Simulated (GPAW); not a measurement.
# How NaH absorbs and reflects light, part 2 of 2

Wanted: where NaH starts to absorb, how strongly, and its refractive index.

GPAW 26.7.0; DFT, PBE, plane-wave PAW (GPAW data sets), scalar-relativistic, RPA, optical limit.

So far. Step 2 (Ground state): There is a gap, 3.72 eV on this mesh (points off the mesh can give less), so no carriers' term is needed.

### 4. Dielectric function, RPA (continued)

Table of Re ε, E ∥ x by photon energy:

photon energy (eV), Re ε, E ∥ x and a bar from the least value:
```
      0.0       2.82 ###############
      0.5       2.83 ###############
      1.0       2.87 ###############
      1.5       2.94 ################
      2.0       3.05 ################
      2.5       3.21 #################
      3.0       3.45 ##################
      3.5       3.84 ####################
      4.0       4.54 #######################
      4.5       6.14 ##############################
      5.0       6.25 ##############################
      5.5       2.97 ################
      6.0      -0.16 ##
      6.5      -0.11 ##
      7.0      -0.67 
      7.5      -0.37 #
      8.0      -0.15 ##
      8.5      -0.03 ###
      9.0       0.01 ###
      9.5       0.10 ###
     10.0       0.20 ####
     10.5       0.23 ####
     11.0       0.23 ####
     11.5       0.38 #####
     12.0       0.38 #####
     12.5       0.50 #####
     13.0       0.54 #####
     13.5       0.54 #####
```

Table of refractive index n and extinction k by photon energy:

| photon energy (eV) | n | k |
| --- | --- | --- |
| 0.0 | 1.68 | 0 |
| 0.5 | 1.68 | 0.00225 |
| 1.0 | 1.69 | 0.00470 |
| 1.5 | 1.71 | 0.00758 |
| 2.0 | 1.75 | 0.0113 |
| 2.5 | 1.79 | 0.0164 |
| 3.0 | 1.86 | 0.0244 |
| 3.5 | 1.96 | 0.0388 |
| 4.0 | 2.13 | 0.0722 |
| 4.5 | 2.49 | 0.240 |
| 5.0 | 2.66 | 0.913 |
| 5.5 | 2.36 | 1.61 |
| 6.0 | 1.51 | 1.56 |
| 6.5 | 1.25 | 1.30 |
| 7.0 | 0.781 | 1.13 |
| 7.5 | 0.969 | 1.14 |
| 8.0 | 0.684 | 0.784 |
| 8.5 | 0.652 | 0.677 |
| 9.0 | 0.701 | 0.697 |
| 9.5 | 0.646 | 0.566 |
| 10.0 | 0.624 | 0.435 |
| 10.5 | 0.681 | 0.488 |
| 11.0 | 0.626 | 0.398 |
| 11.5 | 0.703 | 0.339 |
| 12.0 | 0.712 | 0.360 |
| 12.5 | 0.730 | 0.188 |
| 13.0 | 0.777 | 0.261 |
| 13.5 | 0.748 | 0.139 |

Values under the direct gap are tails of Lorentzian lines. The Im ε, E ∥ x by photon energy; read off at these points:

```
photon energy (eV)  without local fields  with local fields
              0.00                     0                  0
              0.50               0.00964            0.00757
              1.00                0.0203             0.0159
              1.50                0.0333             0.0260
              2.00                0.0509             0.0393
              2.50                0.0770             0.0588
              3.00                 0.121             0.0908
              3.50                 0.208              0.152
              4.00                 0.440              0.308
              4.50                  1.85               1.20
              5.00                  7.88               4.86
              5.50                  9.59               7.60
              5.56                  9.05               7.82
              6.00                  4.82               4.70
              6.50                  3.36               3.25
              7.00                  1.68               1.76
              7.50                  2.03               2.22
              8.00                  1.05               1.07
              8.50                 0.856              0.882
              9.00                 0.891              0.978
              9.50                 0.667              0.731
             10.00                 0.506              0.543
             10.50                 0.568              0.666
             11.00                 0.407              0.500
             11.50                 0.415              0.477
             12.00                 0.396              0.513
             12.50                 0.246              0.274
             13.00                 0.335              0.406
             13.50                 0.174              0.207
```

The reflectivity at normal incidence, E ∥ x has structure finer than the step of the table below, so its rows give means over 0.5 eV, whole bins alone (the curve runs from 0 to 14.0 eV). Peaks (eV: height): 5.71: 35.8, 6.82: 37.9, 7.73: 37.1, 8.33: 25.1, 10.52: 11.2.

Reflectivity at normal incidence, E ∥ x against photon energy; means over each step:

photon energy (eV), reflectivity at normal incidence, E ∥ x (%) and a bar:
```
      0.5        6.5 ###
      1.0        6.6 ####
      1.5        6.9 ####
      2.0        7.4 ####
      2.5        8.0 #####
      3.0        9.0 ######
      3.5       10.6 ########
      4.0       13.2 ##########
      4.5       18.7 ################
      5.0       24.8 ######################
      5.5       31.9 #############################
      6.0       33.1 ##############################
      6.5       29.6 ##########################
      7.0       29.5 ##########################
      7.5       27.3 ########################
      8.0       24.9 ######################
      8.5       19.3 ################
      9.0       16.3 #############
      9.5       14.5 ###########
     10.0       10.6 ########
     10.5        9.4 ######
     11.0        8.7 ######
     11.5        5.9 ###
     12.0        6.7 ####
     12.5        3.8 #
     13.0        3.8 #
     13.5        3.0
```

Optical constants at common wavelengths, from n + ik = √ε:

```csv
wavelength (nm),n,k,R (%),1/α
1064,1.70,0.006,6.7,15 µm
800,1.72,0.008,7.0,8.1 µm
633,1.74,0.011,7.3,4.6 µm
532,1.77,0.014,7.8,2.9 µm
450,1.82,0.020,8.5,1.8 µm
405,1.87,0.026,9.2,1.3 µm
248,2.66,0.912,25.2,22 nm
```

Below the direct gap, k and the depth come from the tails of the Lorentzian lines, not from transitions.

Rows near the edge hang on the gap, which this functional as a rule makes too small, and phonon-assisted absorption is left out.

### 5. Summary of results

- electronic dielectric constant ε∞, mean over x, y and z (by symmetry where fewer were run) (RPA): 2.82
- main peak of Im epsilon, first axis: 5.56 eV
- centre of weight of the strongest loss peak in the window, first axis: 10.6 eV

What this shows: At this level (PBE, RPA) NaH has ε∞ = 2.82 and n = 1.69 at 1550 nm, and Im ε peaks at 5.6 eV. On the mesh the gap is 3.72 eV and the least direct gap 4.56 eV, so on this mesh the band edges lie at different points. Local fields change the static value along x from 3.12 to 2.82 (-10 %). Distinct maxima of Im ε, read by a parabola through the highest points, lie at 5.56 eV (7.8), 6.64 eV (3.7) and 7.52 eV (2.2). Excitons and phonon-assisted transitions are missing; PBE gaps are as a rule too small, which pulls the onset down and ε∞ up. The sum runs over mesh points, so small or evenly spaced maxima can still be ripples of the mesh.

Measured cost of the runs behind these results (GPAW, PBE, NaH, 2 atoms, cutoff 500 eV), all on 1 thread of Arm Neoverse V2, shared host:

| run | k-mesh | local-field cutoff | wall time |
| --- | --- | --- | --- |
| SCF | 8×8×8 | – | 3.8 s |
| states at fixed density | 12×12×12 | – | 31 s |
| dielectric function | 12×12×12 | 50 eV | 4 s |

Each time is that of one step. Some steps read the files of earlier runs, which need not all be listed here.

[Machine, clock and banner lines and Python warnings are left out of the logs.]

[Logs are printed without paths, hosts, clocks, repeated set-up lines and the standing remarks that a program may print on its own settings, such as how far it seeks lower states.]

[Hosts, paths, dates, database ids (printed as entryN), source tags and the programs' standing remarks are cut or masked in the printed files.]
